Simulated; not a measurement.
# Angle-resolved view of the (100) face of fcc Al (8-atom slab), part 2 of 2

Aim: the bands that angle-resolved photoemission would see on the (100) face of fcc Al (8-atom slab), and the vacuum level.

From the literature, measured:
- Work function, clean Al(100): 4.41 eV (quoted literature experimental value). Quoted in “Microstructure, Corrosion and Mechanical Properties of TiC Particles/Al-5Mg Composite Fillers for Tungsten Arc Welding of 5083 Aluminum Alloy”, 2019, pmc:6766326.
- Band energy, surface-state band bottom at Gamma-bar, energy below Fermi level: 2.76 eV (angle-resolved UPS (He I); sputtered and annealed clean single-crystal surface; Band bottom from a parabolic fit to the photoemission dispersion; Table II credits the experimental values to ref. 10). Quoted in “Theoretical analysis of the electronic structure of the stable and metastable c(2x2) phases of Na on Al(001): Comparison with angle-resolved ultra-violet photoemission spectra”, 1998, arxiv:cond-mat/9808012.

DFT, PBEsol, plane-wave PAW, scalar-relativistic; PAW set soft_1.

So far, work function, upper face (eV): step 2 (relaxing the atoms) 4.29.

## Step 3: Layer-resolved bands, DOS and potential (continued)

Peaks of A(k,E) at the labelled points: for each region the eleven nearest the zero at most, each over 6 % of that point's highest, and the highest may be left out; weight and spread sum the levels within three half widths or 0.3 eV, so near peaks share levels. Peaks of the spectral function, the first 40 of 63 rows:

```tsv
point	weight on	E (eV)	A (1/eV)	weight near the peak	rms spread of levels (eV)
M	total	-2.74	5.084	4	0.192
M	total	-2.36	5.37	4	0.192
M	total	-1.78	5.738	4	0.173
M	total	-1.44	6.258	8	0.317
M	total	-1.04	9.608	6	0.194
M	total	-0.48	5.463	2	0
M	total	0.06	5.464	4	0.188
M	total	0.42	5.237	4	0.188
M	top	-2.72	0.619	0.721	0.167
M	top	-2.36	1.341	0.721	0.167
M	top	-1.8	1.66	0.851	0.145
M	top	-1.44	0.973	1.896	0.352
M	top	-1.04	2.439	1.235	0.149
M	top	-0.48	1.529	0.58	0
M	top	0.06	1.342	1.066	0.187
M	top	0.42	1.513	1.066	0.187
M	middle	-2.74	3.14	1.868	0.171
M	middle	-2.38	1.683	1.868	0.171
M	middle	-1.76	2.032	1.95	0.16
M	middle	-1.44	3.529	3.31	0.284
M	middle	-1.04	3.439	2.712	0.207
M	middle	-0.48	1.97	0.717	0
M	middle	0.06	1.819	1.376	0.188
M	middle	0.42	1.887	1.376	0.188
Γ	total	-6.62	2.175	1	0
Γ	total	-5.14	2.169	1	0
Γ	total	-3.4	2.184	1	0
Γ	total	-2.3	2.185	1	0
Γ	total	0.06	2.158	1	0
Γ	top	-6.62	0.617	0.284	0
Γ	top	-5.14	0.595	0.274	0
Γ	top	-3.4	0.713	0.327	0
Γ	top	-2.3	0.691	0.316	0
Γ	top	0.06	0.594	0.275	0
Γ	middle	-6.62	0.672	0.308	0
Γ	middle	-5.14	0.916	0.426	0
Γ	middle	-3.4	0.458	0.207	0
Γ	middle	-2.3	0.552	0.252	0
Γ	middle	0.06	0.849	0.397	0
X	total	-6.46	4.899	4	0.201
```

The DOS has structure finer than the step of the table below, so its rows give means over 0.25 eV, whole bins alone (the curve runs from -12.7 to 1.18 eV). Peaks (eV: height): total -4.325: 3.37, -3.325: 3.96, -1.925: 3.78, -1.525: 3.66, -0.825: 3.68, -0.225: 4.27, 0.875: 4.28; Al 3p -3.325: 2.57, -2.025: 2.73, -1.525: 2.61, -0.825: 2.50, -0.125: 2.95, 0.475: 2.64, 0.975: 2.81; Al 3s -4.325: 1.09, -3.325: 1.33, -1.925: 1.09, -1.525: 0.971, -0.725: 1.07, -0.225: 1.18, 0.875: 1.28.

The DOS by E, zero at the Fermi level; means over each step; values in states/eV/cell:

```tsv
E (eV)	total	Al 3p	Al 3s
-11.50	0	0	3.1e-6
-11.25	0.00204	2.4e-4	0.00180
-11.00	0.0974	0.0168	0.0805
-10.75	0.301	0.0735	0.227
-10.50	0.550	0.198	0.351
-10.25	0.638	0.274	0.363
-10.00	0.834	0.410	0.423
-9.75	0.941	0.498	0.442
-9.50	1.09	0.612	0.476
-9.25	1.06	0.631	0.429
-9.00	1.30	0.782	0.516
-8.75	1.39	0.868	0.525
-8.50	1.35	0.857	0.492
-8.25	1.65	1.06	0.588
-8.00	1.34	0.872	0.465
-7.75	1.54	1.01	0.530
-7.50	2.09	1.37	0.717
-7.25	1.84	1.22	0.614
-7.00	1.53	1.02	0.505
-6.75	1.93	1.28	0.646
-6.50	2.05	1.34	0.697
-6.25	2.38	1.59	0.774
-6.00	1.98	1.33	0.644
-5.75	2.23	1.47	0.749
-5.50	2.12	1.40	0.709
-5.25	2.31	1.55	0.743
-5.00	2.44	1.65	0.776
-4.75	2.38	1.57	0.796
-4.50	2.85	1.87	0.957
-4.25	2.81	1.87	0.913
-4.00	2.16	1.47	0.669
-3.75	2.15	1.47	0.659
-3.50	3.05	2.02	0.990
-3.25	3.44	2.23	1.16
-3.00	2.87	1.92	0.911
-2.75	2.76	1.86	0.860
-2.50	3.00	2.09	0.859
-2.25	3.05	2.14	0.857
-2.00	3.69	2.61	1.01
-1.75	3.15	2.21	0.883
-1.50	3.42	2.46	0.886
-1.25	3.00	2.15	0.771
-1.00	3.12	2.16	0.878
-0.75	3.52	2.35	1.04
-0.50	2.89	1.96	0.814
-0.25	3.78	2.59	1.03
0.00	3.40	2.49	0.767
0.25	3.04	2.04	0.833
0.50	3.85	2.45	1.18
0.75	3.87	2.38	1.24
1.00	4.03	2.72	1.05
```

Sums over each group's atoms; a table of it gives point samples, which can step over narrow peaks. The DOS of the group by E, zero at the Fermi level; 7 of 10 lines; values in states/eV:

```tsv
E (eV)	other layers: Al 3p	middle: Al 3p	other layers: Al 3s	layer 3: Al 3p	layer 2: Al 3p	layer 1: Al 3p	middle: Al 3s
-11.5	0	0	0	0	0	0	0
-11.0	0.00665	0.00488	0.0224	0.00270	0.00243	0.00152	0.0376
-10.5	0.0599	0.0857	0.123	0.0286	0.0181	0.0132	0.122
-10.0	0.134	0.143	0.155	0.0653	0.0420	0.0262	0.114
-9.5	0.220	0.173	0.177	0.106	0.0692	0.0449	0.126
-9.0	0.281	0.194	0.191	0.113	0.110	0.0574	0.114
-8.5	0.272	0.257	0.160	0.112	0.105	0.0544	0.141
-8.0	0.336	0.238	0.190	0.121	0.144	0.0704	0.107
-7.5	0.488	0.385	0.272	0.156	0.222	0.110	0.173
-7.0	0.395	0.282	0.210	0.131	0.177	0.0863	0.112
-6.5	0.503	0.374	0.264	0.185	0.208	0.109	0.187
-6.0	0.534	0.310	0.258	0.205	0.213	0.116	0.154
-5.5	0.516	0.377	0.268	0.179	0.199	0.138	0.181
-5.0	0.579	0.497	0.296	0.239	0.200	0.140	0.187
-4.5	0.689	0.503	0.374	0.253	0.234	0.202	0.203
-4.0	0.546	0.368	0.266	0.178	0.207	0.160	0.136
-3.5	0.710	0.598	0.381	0.264	0.232	0.214	0.229
-3.0	0.714	0.445	0.355	0.257	0.223	0.234	0.189
-2.5	0.789	0.493	0.326	0.236	0.268	0.285	0.185
-2.0	0.973	0.618	0.385	0.306	0.297	0.369	0.228
-1.5	0.965	0.550	0.349	0.308	0.289	0.369	0.203
-1.0	0.853	0.443	0.323	0.222	0.274	0.357	0.229
-0.5	0.724	0.450	0.305	0.207	0.187	0.329	0.167
0.0	0.943	0.621	0.312	0.299	0.241	0.402	0.187
0.5	0.976	0.502	0.438	0.303	0.255	0.418	0.316
1.0	1.06	0.569	0.404	0.262	0.292	0.505	0.266
```

This run's widths, added to any smearing of the DOS itself: Gaussian 0.15 eV, Lorentzian 0.2 eV plus 0.03 an eV of depth. Intensity against binding energy, zero at the Fermi level; values in % of the maximum within 13 eV:

```tsv
binding energy (eV)	21.2 eV	100 eV	1486.7 eV	5950 eV	8047.8 eV
-1	3.32	3.29	3.25	3.17	3.17
0	53.9	54.6	50.6	48.3	48.0
1	91.3	91.7	88.5	86.1	85.8
2	99.6	99.6	96.2	93.3	93.0
3	89.2	85.8	91.0	90.4	90.4
4	73.0	69.7	74.3	73.8	73.7
5	73.1	68.8	75.3	75.1	75.0
6	64.8	60.8	67.2	67.3	67.3
7	54.2	50.5	56.7	56.9	56.9
8	46.8	42.9	49.9	50.6	50.6
9	39.7	35.1	44.3	45.7	45.9
10	27.6	22.6	33.8	36.1	36.4
11	8.70	6.65	11.5	12.6	12.7
12	-	1.74	2.44	2.59	2.60
```

Maxima picked by a test of local sharpness, so broad peaks and shoulders can be missing; peaks within 0.45 eV of a curve's cut are left out. Valence peaks, by row, the first 40 of 43 rows:

```tsv
photon energy (eV)	binding energy (eV)	height (% of the maximum within 13 eV)	main shell	its share (%)
21.2	7.45	56.17	Al 3s	57.09
21.2	6.25	66.25	Al 3s	55.96
21.2	4.4	83.89	Al 3s	55.82
21.2	3.3	96.81	Al 3s	55.84
21.2	2.55	88.95	Al 3s	52.12
21.2	2	100	Al 3s	50.16
21.2	1.55	94.37	Al 3p	51.38
21.2	0.8	96.91	Al 3s	51.38
21.2	0.25	91.89	Al 3p	50.52
100	7.45	51.88	Al 3p	57.3
100	6.25	61.82	Al 3p	58.25
100	4.4	79.33	Al 3p	58.41
100	3.3	92.14	Al 3p	58.7
100	2	100	Al 3p	64.3
100	1.55	95.08	Al 3p	66.12
100	0.8	96.49	Al 3p	64.08
100	0.25	91.76	Al 3p	65.97
1487	8.2	50.31	Al 3s	83.85
1487	7.45	59.21	Al 3s	82.94
1487	6.25	68.85	Al 3s	82.25
1487	4.4	86.66	Al 3s	82.16
1487	3.3	100	Al 3s	82.24
1487	2.6	88.26	Al 3s	80.24
1487	1.95	96.72	Al 3s	78.83
1487	0.8	95.37	Al 3s	79.73
1487	0.25	88.86	Al 3s	78.52
5950	8.2	51.1	Al 3s	95.13
5950	7.45	59.66	Al 3s	94.82
5950	6.25	68.92	Al 3s	94.57
5950	4.4	86.6	Al 3s	94.54
5950	3.3	100	Al 3s	94.57
5950	2.65	86.73	Al 3s	93.95
5950	1.95	93.86	Al 3s	93.35
5950	0.8	93.43	Al 3s	93.7
5950	0.25	86.23	Al 3s	93.25
8048	8.2	51.19	Al 3s	96.32
8048	7.45	59.71	Al 3s	96.08
8048	6.25	68.93	Al 3s	95.89
8048	4.4	86.59	Al 3s	95.86
8048	3.3	100	Al 3s	95.89
```

The planar mean, electrostatic potential oscillates, so the rows of the table below give means over windows of 1.03 Å about each position, cut where the curve ends. Its first 14 maxima inside the range that stand out by 2 % of the span (Å: eV): 6.9: -4.30, 7.9: -2.02, 9.0: -4.46, 10.0: -1.75, 11.0: -4.47, 12.0: -2.06, 13.1: -4.43, 14.1: -1.88, 15.1: -4.43, 16.1: -2.06, 17.2: -4.47, 18.2: -1.75, 19.2: -4.46, 20.3: -2.02. Its first 14 minima: 6.6: -4.79, 7.3: -5.01, 8.7: -5.10, 9.4: -5.12, 10.7: -5.07, 11.4: -5.14, 12.8: -5.07, 13.5: -5.07, 14.7: -5.07, 15.4: -5.07, 16.7: -5.14, 17.5: -5.07, 18.8: -5.12, 19.5: -5.10.

From the Fermi level. The planar mean, electrostatic potential by z; means over each step:

```tsv
z (Å)	planar mean, electrostatic potential (eV)
0.52	4.30
1.54	4.30
2.57	4.30
3.60	4.29
4.63	4.13
5.66	2.04
6.69	-4.13
7.72	-3.51
8.75	-4.60
9.78	-3.37
10.81	-4.56
11.84	-3.59
12.87	-4.68
13.90	-3.42
14.93	-4.71
15.96	-3.49
16.99	-4.77
18.02	-3.17
19.05	-4.76
20.08	-3.36
21.11	-4.61
22.14	-0.409
23.17	3.86
24.20	4.27
25.23	4.30
26.26	4.30
27.29	4.30
```

The intensity has structure finer than the step of the table below, so its rows give means over 0.5 eV, whole bins alone (the curve runs from -12.7 to 1.38 eV). Peaks (eV: height): Al K-beta -1.93: 99.9; Al K-beta, E along x -2.02: 97.6; Al K-beta, E along y -2.02: 97.6; Al K-beta, E along z -0.82: 106; Al L2,3 -3.33: 99.8, -1.93: 89.3, -0.72: 92.1, -0.23: 94.5.

Shapes are the site's partial DOS without matrix elements, which overweights lines from ligand s bands. The intensity by emission energy less the core level's binding energy, zero at the Fermi level; means over each step; values in % of the unpolarised maximum:

```tsv
emission energy less the core level's binding energy (eV)	Al K-beta	Al K-beta, E along x	Al K-beta, E along y	Al K-beta, E along z	Al L2,3
-12.0	2.25	2.28	2.28	2.19	1.40
-11.5	3.28	3.31	3.31	3.21	2.82
-11.0	5.78	5.81	5.81	5.70	10.9
-10.5	11.1	11.2	11.2	10.9	26.0
-10.0	18.3	18.5	18.5	17.9	34.3
-9.5	25.6	26.1	26.1	24.7	39.0
-9.0	32.4	32.8	32.8	31.7	42.4
-8.5	38.5	39.4	39.4	36.6	45.4
-8.0	43.4	44.4	44.4	41.5	46.3
-7.5	49.7	50.6	50.6	47.9	54.2
-7.0	52.6	54.0	54.0	49.6	51.8
-6.5	58.4	59.4	59.4	56.5	60.6
-6.0	62.1	63.5	63.5	59.1	61.9
-5.5	65.0	66.9	66.9	61.1	64.4
-5.0	69.8	71.7	71.7	66.1	68.2
-4.5	74.9	77.0	77.0	70.8	79.0
-4.0	74.2	77.7	77.7	67.1	66.1
-3.5	82.0	86.9	86.9	72.4	83.5
-3.0	86.5	91.0	91.0	77.3	84.2
-2.5	90.4	93.6	93.6	84.1	76.7
-2.0	98.6	96.8	96.8	102	84.6
-1.5	97.6	95.0	95.0	103	76.3
-1.0	93.6	88.2	88.2	104	80.1
-0.5	87.8	82.5	82.5	97.1	82.2
0.0	56.4	52.5	52.5	59.7	44.8
0.5	15.4	14.4	14.4	16.1	0.948
1.0	6.83	6.53	6.53	7.14	0.567
```

Sums over each group's atoms; left-over states aren't shared out by site. Site centres, by row:

```tsv
group	element	shell	occupied states	centre of occupied part (eV)	centre up to the window's top (eV)
layer 1	Al	3s	1.091	-4.198	-3.656
layer 1	Al	3p	1.869	-3.288	-2.416
layer 2	Al	3s	0.9161	-4.869	-3.955
layer 2	Al	3p	2.035	-4.292	-3.611
layer 3	Al	3s	0.9352	-4.701	-3.919
layer 3	Al	3p	2.02	-4.269	-3.559
middle	Al	3s	1.832	-4.783	-3.943
middle	Al	3p	4.09	-4.242	-3.581
other layers	Al	3s	2.943	-4.566	-3.836
other layers	Al	3p	5.924	-3.967	-3.192
```

Window up to 1.2 eV. Shell moments, by row:

```tsv
element	shell	occupied states an atom	centre of occupied part (eV)	rms width of occupied part (eV)	centre up to the window's top (eV)	rms width up to the window's top (eV)
Al	3s	0.9646	-4.618	2.946	-3.862	3.298
Al	3p	1.992	-4.038	2.729	-3.289	3.039
```

The spectra weight each projected shell by its atomic cross section (Dirac–Hartree–Slater) and angular factor, for unpolarised light with the analyser at 60° from the beam. Broadening, on top of any smearing of the DOS itself: a Gaussian of 0.15 eV and a Lorentzian of 0.2 eV plus 0.03 times the binding energy (full widths), Fermi edge at 20 K. Each atom is damped by exp[−depth/(λ cos θ)], θ = 0° from the normal, λ from the universal curve. Curves are cut 10 eV under the photon energy, above any shell that the free atom's threshold puts out of reach, or at the lower edge of the window: 11.2 eV at 21.2 eV, 12.8 eV at 100 eV, 12.8 eV at 1486.7 eV, 12.8 eV at 5950 eV and 12.8 eV at 8047.8 eV. Dipole terms alone, which is rough above 3 keV; no background, satellites or final-state effects.

Share of each shell in the spectrum's area (%), by photon energy:

```tsv
shell	21.2 eV	100 eV	1486.7 eV	5950 eV	8047.8 eV
Al 3s	55.1	40.3	81.8	94.4	95.8
Al 3p	44.9	59.7	18.2	5.6	4.2
```

Regions along c: top from 18.1 to 25.2 Å, middle from 11.0 to 17.1 Å.

States with weight above 0.08 nearest the zero at M of the zone, within the window kept, -8.0 to 1.2 eV (levels that the program groups as degenerate share a row):

```tsv
E (eV)	weight, total	weight, top	weight, middle
-2.74	2.00	0.18	1.36
-2.36	2.00	0.54	0.51
-1.79	2.00	0.66	0.60
-1.45	2.00	0.19	1.35
-1.05	2.00	0.53	0.49
-1.02	2.00	0.51	0.86
-0.47	2.00	0.58	0.72
0.05	2.00	0.47	0.65
0.43	2.00	0.60	0.73
```

States with weight above 0.08 nearest the zero at Γ of the zone, within the window kept, -8.0 to 1.2 eV (levels that the program groups as degenerate share a row):

```tsv
E (eV)	weight, total	weight, top	weight, middle
-7.91	1.00	0.24	0.31
-6.61	1.00	0.28	0.31
-5.13	1.00	0.27	0.43
-3.39	1.00	0.33	0.21
-2.30	1.00	0.32	0.25
0.05	1.00	0.28	0.40
```

States with weight above 0.08 nearest the zero at X of the zone, within the window kept, -8.0 to 1.2 eV (levels that the program groups as degenerate share a row):

```tsv
E (eV)	weight, total	weight, top	weight, middle
-6.48	2.00	0.19	1.35
-6.07	2.00	0.54	0.50
-5.48	2.00	0.65	0.61
-4.65	2.00	0.52	0.86
-3.55	2.00	0.48	0.62
-2.29	2.00	0.56	0.62
-0.84	2.00	0.54	0.86
0.86	2.00	0.66	0.42
```

The largest force component on a free atom is 0.121 eV/Å, so the geometry isn't quite at rest for these settings. At the Fermi level the DOS is 3.34 states/eV a cell, and on the broadened curves Al 3p holds 74 % of the total there.

## Step 4: Outcome

| Quantity | Value |
| --- | --- |
| work function | 4.30 eV |

What this shows: The Fermi level of the (100) face of fcc Al (8-atom slab) lies 4.30 eV below the vacuum. No level with weight over 0.3 between −3.0 and 1.2 eV at the labelled points has over 36 % of its weight in the top region and under 6 % in the middle, the test used here for a surface state; levels near these limits can still be surface states of a thicker slab. At 21.2 eV the valence spectrum has its highest listed peaks within 10.8 eV at 0.2 eV (Al 3p), 0.8 eV (Al 3s), 1.6 eV (Al 3p), 2.0 eV (Al 3s) and 3.3 eV (Al 3s). At 1486.7 eV the valence spectrum has its highest listed peaks within 12.4 eV at 0.2 eV (Al 3s), 0.8 eV (Al 3s), 1.9 eV (Al 3s), 2.6 eV (Al 3s) and 3.3 eV (Al 3s). The shell named is the one with most of the intensity, cross sections included, not always the one with most states there. In the main run, from 1486.7 eV towards hard X-rays the Al 3s share grows by 14 points, as its cross section falls more slowly with photon energy than those of the shells it gains on. Against experiment, the work function is 4.30 eV here and 4.41 eV measured (quoted in “Microstructure, Corrosion and Mechanical Properties of TiC Particles/Al-5Mg Composite Fillers for Tungsten Arc Welding of 5083 Aluminum Alloy”, 2019, pmc:6766326), 0.11 eV lower in the calculation. Small or evenly spaced maxima in the DOS and spectra can be ripples of the k-mesh or the slab's few quantum-well levels.

Wall times of the underlying runs (PBEsol, Al, 8 atoms, cutoff 420 eV), all on 4 threads of Arm Neoverse V1, shared host:

| run | k-mesh | wall time |
| --- | --- | --- |
| relaxation of atoms | 10×10×1 | 4.1 s |
| SCF, states at listed k-points and DOS | 14×14×1 | 6.7 s |

[Logs are printed without paths, hosts, clocks, repeated set-up lines and the standing remarks that a program may print on its own settings, such as how far it seeks lower states.]

[Hosts, paths, dates, database ids (printed as entryN), source tags and the programs' standing remarks are cut or masked in the printed files.]

[Maps of the electrostatic potential energy from the program leave out the sawtooth potential of an applied field or a dipole correction, so their vacuum need not be flat; work functions include it.]
